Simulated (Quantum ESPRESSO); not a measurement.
# TePb (Fm-3m): phonons against volume, part 2 of 8

Which modes of TePb drive its thermal expansion?

Quantum ESPRESSO 7.5; DFT LDA, scalar-relativistic, plane waves, GBRV ultrasoft pseudopotentials.

So far. Step 2 (A first coarse run): The start is under -1.8 GPa at this level and looks like an insulator or semiconductor on this mesh.

### 3. Finding the static equilibrium

Phonons are second derivatives about a minimum, so cell and atoms are relaxed first, inside the symmetry of the start.

The input, relax.in:

```
&control
   calculation = 'vc-relax'
   prefix = 'x'
   outdir = './tmp'
   pseudo_dir = './pseudo'
   tprnfor = .true.
   tstress = .true.
   forc_conv_thr = 2.0d-05
   etot_conv_thr = 1.0d-07
   nstep = 40
/
&system
   ibrav = 0
   nat = 2
   ntyp = 2
   ecutwfc = 40.0
   ecutrho = 240.0
   occupations = 'fixed'
   nbnd = 12
/
&electrons
   conv_thr = 1.0d-11
   mixing_beta = 0.7
   electron_maxstep = 100
/
&ions
/
&cell
   press_conv_thr = 0.1
/
ATOMIC_SPECIES
 Te    127.6000  Te.upf
 Pb    207.2000  Pb.upf
CELL_PARAMETERS angstrom
     0.000000000    3.231000000    3.231000000
     3.231000000    0.000000000    3.231000000
     3.231000000    3.231000000    0.000000000
ATOMIC_POSITIONS crystal
 Te     0.500000000   0.500000000   0.500000000
 Pb     0.000000000   0.000000000   0.000000000
K_POINTS automatic
 8 8 8 0 0 0
```

On the command line:

```
$ OMP_NUM_THREADS=1 mpirun -n 4 pw.x -nk 4 -in relax.in > relax.out
```

Log:

```text
[banner, memory and clock lines left out]
Program PWSCF v.7.5

     Message from routine setup:
     using ibrav=0 with symmetry is DISCOURAGED, use correct ibrav instead

     G-vector sticks info

     bravais-lattice index     =            0
     lattice parameter (alat)  =       8.6348  a.u.
     unit-cell volume          =     455.2369 (a.u.)^3
     number of atoms/cell      =            2
     number of atomic types    =            2
     number of electrons       =        20.00
     number of Kohn-Sham states=           12
     kinetic-energy cutoff     =      40.0000  Ry
     charge density cutoff     =     240.0000  Ry
     scf convergence threshold =      1.0E-11
     mixing beta               =       0.7000
     number of iterations used =            8  plain     mixing
     energy convergence thresh.=      1.0E-07
     force convergence thresh. =      2.0E-05
     press convergence thresh. =      1.0E-01
     Exchange-correlation= SLA  PZ   NOGX NOGC
                           (   1   1   0   0   0   0   0)
     nstep                     =           40

     celldm(1)=   8.634771  celldm(2)=   0.000000  celldm(3)=   0.000000
     celldm(4)=   0.000000  celldm(5)=   0.000000  celldm(6)=   0.000000

     crystal axes: (cart. coord. in units of alat)
               a(1) = (   0.000000   0.707107   0.707107 )
               a(2) = (   0.707107   0.000000   0.707107 )
               a(3) = (   0.707107   0.707107   0.000000 )

     reciprocal axes: (cart. coord. in units 2 pi/alat)
               b(1) = ( -0.707107  0.707107  0.707107 )
               b(2) = (  0.707107 -0.707107  0.707107 )
               b(3) = (  0.707107  0.707107 -0.707107 )

     PseudoPot. # 1 for Te read from file:
     ./pseudo/Te.upf
     Pseudo is Ultrasoft + core correction, Zval =  6.0
     Using radial grid of  891 points,  5 beta functions with:
                l(1) =   0
                l(2) =   0
                l(3) =   1
                l(4) =   1
                l(5) =   2
     Q(r) pseudized with  6 coefficients,  rinner =    1.800   1.800   1.800
                                                       1.800   1.800

     PseudoPot. # 2 for Pb read from file:
     ./pseudo/Pb.upf
     Pseudo is Ultrasoft + core correction, Zval = 14.0
     Using radial grid of  899 points,  6 beta functions with:
                l(1) =   0
                l(2) =   0
                l(3) =   1
                l(4) =   1
                l(5) =   2
                l(6) =   2
     Q(r) pseudized with  6 coefficients,  rinner =    1.000   1.000   1.000
                                                       1.000   1.000

     atomic species   valence    mass     pseudopotential
     Te                6.00   127.60000     Te( 1.00)
     Pb               14.00   207.20000     Pb( 1.00)

     48 Sym. Ops., with inversion, found

   Cartesian axes

     site n.     atom                  positions (alat units)
         1        Te     tau(   1) = (   0.7071068   0.7071068   0.7071068  )
         2        Pb     tau(   2) = (   0.0000000   0.0000000   0.0000000  )

     number of k points=    29
                       cart. coord. in units 2pi/alat
        k(    1) = (   0.0000000   0.0000000   0.0000000), wk =   0.0039062
        k(    2) = (   0.0883883   0.0883883  -0.0883883), wk =   0.0312500
        k(    3) = (   0.1767767   0.1767767  -0.1767767), wk =   0.0312500
        k(    4) = (   0.2651650   0.2651650  -0.2651650), wk =   0.0312500
        k(    5) = (  -0.3535534  -0.3535534   0.3535534), wk =   0.0156250
        k(    6) = (   0.1767767   0.0000000   0.0000000), wk =   0.0234375
        k(    7) = (   0.2651650   0.0883883  -0.0883883), wk =   0.0937500
        k(    8) = (   0.3535534   0.1767767  -0.1767767), wk =   0.0937500
        k(    9) = (  -0.2651650  -0.4419417   0.4419417), wk =   0.0937500
        k(   10) = (  -0.1767767  -0.3535534   0.3535534), wk =   0.0937500
        k(   11) = (  -0.0883883  -0.2651650   0.2651650), wk =   0.0937500
        k(   12) = (   0.0000000  -0.1767767   0.1767767), wk =   0.0468750
        k(   13) = (   0.3535534   0.0000000   0.0000000), wk =   0.0234375
        k(   14) = (   0.4419417   0.0883883  -0.0883883), wk =   0.0937500
        k(   15) = (  -0.1767767  -0.5303301   0.5303301), wk =   0.0937500
        k(   16) = (  -0.0883883  -0.4419417   0.4419417), wk =   0.0937500
[...]
Dense  grid:    28571 G-vectors     FFT dimensions: (  45,  45,  45)

     Smooth grid:    15593 G-vectors     FFT dimensions: (  36,  36,  36)

     Check: negative core charge=   -0.000002

     Initial potential from superposition of free atoms

     starting charge      19.9980, renormalised to      20.0000

     negative rho (up, down):  1.638E-02 0.000E+00
     Starting wfcs are   13 randomized atomic wfcs

     per-process dynamical memory:    29.8 Mb

     Self-consistent Calculation

     iteration #  1     ecut=    40.00 Ry     beta= 0.70
     Davidson diagonalization with overlap
     ethr =  1.00E-02,  avg # of iterations =  2.2

     Threshold (ethr) on eigenvalues was too large:
     Diagonalizing with lowered threshold

     Davidson diagonalization with overlap
     ethr =  1.61E-04,  avg # of iterations =  2.6

     negative rho (up, down):  1.565E-02 0.000E+00

     total energy              =    -190.61057200 Ry
     estimated scf accuracy    <       0.03133748 Ry

     iteration #  2     ecut=    40.00 Ry     beta= 0.70
     Davidson diagonalization with overlap
     ethr =  1.57E-04,  avg # of iterations =  2.9

     negative rho (up, down):  1.599E-02 0.000E+00

     total energy              =    -190.61925169 Ry
     estimated scf accuracy    <       0.01590658 Ry

     iteration #  3     ecut=    40.00 Ry     beta= 0.70
     Davidson diagonalization with overlap
     ethr =  7.95E-05,  avg # of iterations =  2.0

     negative rho (up, down):  1.597E-02 0.000E+00

     total energy              =    -190.62268269 Ry
     estimated scf accuracy    <       0.00011632 Ry

     iteration #  4     ecut=    40.00 Ry     beta= 0.70
     Davidson diagonalization with overlap
     ethr =  5.82E-07,  avg # of iterations =  7.9

     negative rho (up, down):  1.603E-02 0.000E+00

     total energy              =    -190.62277339 Ry
     estimated scf accuracy    <       0.00005052 Ry

     iteration #  5     ecut=    40.00 Ry     beta= 0.70
     Davidson diagonalization with overlap
     ethr =  2.53E-07,  avg # of iterations =  2.8

     negative rho (up, down):  1.611E-02 0.000E+00

     total energy              =    -190.62278098 Ry
     estimated scf accuracy    <       0.00000480 Ry

[...]
1        Te     tau(   1) = (   0.6974297   0.6974297   0.6974297  )
         2        Pb     tau(   2) = (   0.0000000   0.0000000   0.0000000  )

     number of k points=    29
                       cart. coord. in units 2pi/alat
[...]
k(   22) = (   0.3584591   0.1792295   0.0000000), wk =   0.0937500
        k(   23) = (  -0.2688443  -0.4480739   0.6273034), wk =   0.1875000
        k(   24) = (  -0.1792295  -0.3584591   0.5376886), wk =   0.0937500
        k(   25) = (  -0.1792295  -0.5376886   0.7169182), wk =   0.0937500
        k(   26) = (  -0.0896148  -0.4480739   0.6273034), wk =   0.1875000
        k(   27) = (   0.0000000  -0.3584591   0.5376886), wk =   0.0937500
        k(   28) = (  -0.7169182   0.1792295   0.0000000), wk =   0.0468750
        k(   29) = (  -0.7169182   0.3584591   0.0000000), wk =   0.0234375

     Dense  grid:    27317 G-vectors     FFT dimensions: (  45,  45,  45)

     Smooth grid:    15009 G-vectors     FFT dimensions: (  36,  36,  36)

     Check: negative core charge=   -0.000002

     Initial potential from superposition of free atoms

     starting charge      19.9980, renormalised to      20.0000

[...]
Starting wfcs are   13 randomized atomic wfcs

     per-process dynamical memory:    47.7 Mb

     Self-consistent Calculation

[...]
c_bands:  1 eigenvalues not converged
     c_bands:  1 eigenvalues not converged
     c_bands:  1 eigenvalues not converged
[...]
total energy              =    -190.62395542 Ry
[...]
iteration #  8     ecut=    40.00 Ry     beta= 0.70
     Davidson diagonalization with overlap
     ethr =  8.28E-11,  avg # of iterations =  6.2

[...]
total energy              =    -190.62395543 Ry
     estimated scf accuracy    <          5.1E-10 Ry

     iteration #  9     ecut=    40.00 Ry     beta= 0.70
     Davidson diagonalization with overlap
     ethr =  2.55E-12,  avg # of iterations = 10.7

[...]
total energy              =    -190.62395543 Ry
     estimated scf accuracy    <          1.0E-09 Ry

     iteration # 10     ecut=    40.00 Ry     beta= 0.70
     Davidson diagonalization with overlap
     ethr =  2.55E-12,  avg # of iterations =  3.7

     negative rho (up, down):  1.605E-02 0.000E+00

     total energy              =    -190.62395543 Ry
     estimated scf accuracy    <          2.3E-10 Ry

     iteration # 11     ecut=    40.00 Ry     beta= 0.70
     Davidson diagonalization with overlap
     ethr =  1.17E-12,  avg # of iterations =  1.9

     negative rho (up, down):  1.605E-02 0.000E+00

     total energy              =    -190.62395543 Ry
     estimated scf accuracy    <          3.4E-11 Ry

     iteration # 12     ecut=    40.00 Ry     beta= 0.70
     Davidson diagonalization with overlap
     ethr =  1.68E-13,  avg # of iterations =  5.6

     negative rho (up, down):  1.605E-02 0.000E+00

     total energy              =    -190.62395543 Ry
     estimated scf accuracy    <          4.5E-12 Ry

     iteration # 13     ecut=    40.00 Ry     beta= 0.70
     Davidson diagonalization with overlap
     ethr =  1.00E-13,  avg # of iterations =  1.4

     negative rho (up, down):  1.605E-02 0.000E+00

     total energy              =    -190.62395543 Ry
     estimated scf accuracy    <          6.3E-12 Ry

     iteration # 14     ecut=    40.00 Ry     beta= 0.70
     Davidson diagonalization with overlap
     ethr =  1.00E-13,  avg # of iterations =  1.4

     negative rho (up, down):  1.605E-02 0.000E+00

     total energy              =    -190.62395543 Ry
     estimated scf accuracy    <          6.3E-13 Ry

     iteration # 15     ecut=    40.00 Ry     beta= 0.70
     Davidson diagonalization with overlap
     ethr =  1.00E-13,  avg # of iterations =  1.0

     negative rho (up, down):  1.605E-02 0.000E+00

     End of self-consistent calculation

          k = 0.0000 0.0000 0.0000 (  1837 PWs)   bands (ev):

[...]
k = 0.0896 0.0896-0.0896 (  1868 PWs)   bands (ev):

[...]
k = 0.1792 0.1792-0.1792 (  1880 PWs)   bands (ev):

[...]
k = 0.2688 0.2688-0.2688 (  1868 PWs)   bands (ev):

[...]
k = 0.1792 0.0000 0.0000 (  1864 PWs)   bands (ev):

[...]
k = 0.2688 0.0896-0.0896 (  1874 PWs)   bands (ev):

[...]
k = 0.3585 0.1792-0.1792 (  1872 PWs)   bands (ev):

[...]
k = 0.3585 0.0000 0.0000 (  1876 PWs)   bands (ev):

[...]
k = 0.4481 0.0896-0.0896 (  1872 PWs)   bands (ev):

[...]
k =-0.0896-0.4481 0.4481 (  1859 PWs)   bands (ev):

[...]
k =-0.0000-0.3585 0.3585 (  1863 PWs)   bands (ev):

[...]
k = 0.5377 0.0000-0.0000 (  1868 PWs)   bands (ev):

[...]
k =-0.0896-0.6273 0.6273 (  1857 PWs)   bands (ev):

[...]
k =-0.0000-0.5377 0.5377 (  1850 PWs)   bands (ev):

[...]
k =-0.7169 0.0000 0.0000 (  1868 PWs)   bands (ev):

[...]
k = 0.3585 0.1792 0.0000 (  1878 PWs)   bands (ev):

    -8.9795  -8.9538  -8.9378  -8.9211  -8.9199  -3.7956   0.2674   5.0528
     6.1312   6.5790   9.8562  10.4053

          k =-0.2688-0.4481 0.6273 (  1865 PWs)   bands (ev):

    -8.9866  -8.9587  -8.9332  -8.9196  -8.9145  -3.2605  -0.4616   4.6892
     5.4108   6.9441   9.3216  10.8081

          k =-0.1792-0.3585 0.5377 (  1868 PWs)   bands (ev):

    -8.9890  -8.9614  -8.9290  -8.9218  -8.9117  -2.9324  -0.8752   4.7301
     4.9507   7.2211   8.9029  11.2706

          k =-0.1792-0.5377 0.7169 (  1863 PWs)   bands (ev):

    -9.0080  -8.9483  -8.9411  -8.9135  -8.9094  -3.1215  -0.1356   4.1158
     4.5402   5.9065  10.9705  11.6134

          k =-0.0896-0.4481 0.6273 (  1859 PWs)   bands (ev):

    -9.0073  -8.9533  -8.9344  -8.9187  -8.9069  -2.7928  -0.5289   3.6680
     4.3296   6.6367   9.9484  12.1828

          k = 0.0000-0.3585 0.5377 (  1863 PWs)   bands (ev):

    -8.9979  -8.9579  -8.9268  -8.9252  -8.9097  -2.8623  -0.6442   3.8547
     4.6515   7.2247   9.1393  11.8902

          k =-0.7169 0.1792 0.0000 (  1858 PWs)   bands (ev):

    -9.0220  -8.9456  -8.9425  -8.9112  -8.9044  -2.7808  -0.1544   3.1084
     4.3495   5.7188  11.4227  11.4663

          k =-0.7169 0.3585 0.0000 (  1856 PWs)   bands (ev):

    -9.0092  -8.9542  -8.9272  -8.9272  -8.9044  -2.6867  -0.5096   3.6579
     3.6579   7.3336   9.2814  12.9028

     highest occupied, lowest unoccupied level (ev):     7.7459    8.2760

!    total energy              =    -190.62395543 Ry
     estimated scf accuracy    <          4.3E-14 Ry

     The total energy is the sum of the following terms:
     one-electron contribution =     -43.98456816 Ry
     hartree contribution      =      34.43693859 Ry
     xc contribution           =     -77.56146060 Ry
     ewald contribution        =    -103.51486527 Ry

     convergence has been achieved in  15 iterations

     negative rho (up, down):  1.605E-02 0.000E+00

     Forces acting on atoms (cartesian axes, Ry/au):

     atom    1 type  1   force =     0.00000000    0.00000000   -0.00000000
     atom    2 type  2   force =    -0.00000000    0.00000000    0.00000000

     Total force =     0.000000     Total SCF correction =     0.000000

     Computing stress (Cartesian axis) and pressure

     negative rho (up, down):  1.605E-02 0.000E+00
          total   stress  (Ry/bohr**3)                   (kbar)     P=        0.10
   0.00000071   0.00000000  -0.00000000            0.10        0.00       -0.00
   0.00000000   0.00000071   0.00000000            0.00        0.10        0.00
  -0.00000000  -0.00000000   0.00000071           -0.00       -0.00        0.10

     XML data file, charge density, pseudopotentials, collected wavefunctions
```

Elapsed: 40 s, on 4 MPI ranks of Arm Neoverse V1, shared host.

The steps of the relaxation:

```csv
step,energy less that of the first step (eV),largest force (eV/Å),volume (Å³)
1,0.0000,0.0000,67.46
2,-0.0065,0.0000,66.83
3,-0.0131,0.0000,65.89
4,-0.0162,0.0000,64.66
5,-0.0162,0.0000,64.73
6,-0.0162,0.0000,64.73
7,-0.0159,0.0000,64.73
```

```csv
"conventional cell, symmetrised",before,after,change
a (Å),6.462,6.374,-1.4 %
b (Å),6.462,6.374,-1.4 %
c (Å),6.462,6.374,-1.4 %
volume (Å³/atom),33.73,32.36,-4.0 %
```

The relaxed structure:

```
Te Pb
1.0
     0.00000    3.18678    3.18678
     3.18678    0.00000    3.18678
     3.18678    3.18678    0.00000
Te Pb
1 1
Direct
  0.50000 0.50000 0.50000
  0.00000 0.00000 0.00000
```

Numbers from this step:

* volume per atom: 32.36 Å³
* pressure: 0.01 GPa
* gap on the k-mesh: 0.5301 eV

After the last step pw.x solved the final cell once more on a basis chosen for it, which moves the energy without moving the atoms.

(Continued in part 3 of 8.)

[Logs are printed without paths, hosts, clocks, repeated set-up lines and the standing remarks that a program may print on its own settings, such as how far it seeks lower states.]

[Hosts, paths, dates, database ids (printed as entryN), source tags and the programs' standing remarks are cut or masked in the printed files.]

[A step with changed settings may run another functional than the one named; its input shows which.]

[Pressures of single members of a volume series are the stress at the run's cutoff; with an incomplete basis they can lie off −dE/dV of the same runs, and they are not shown converged.]
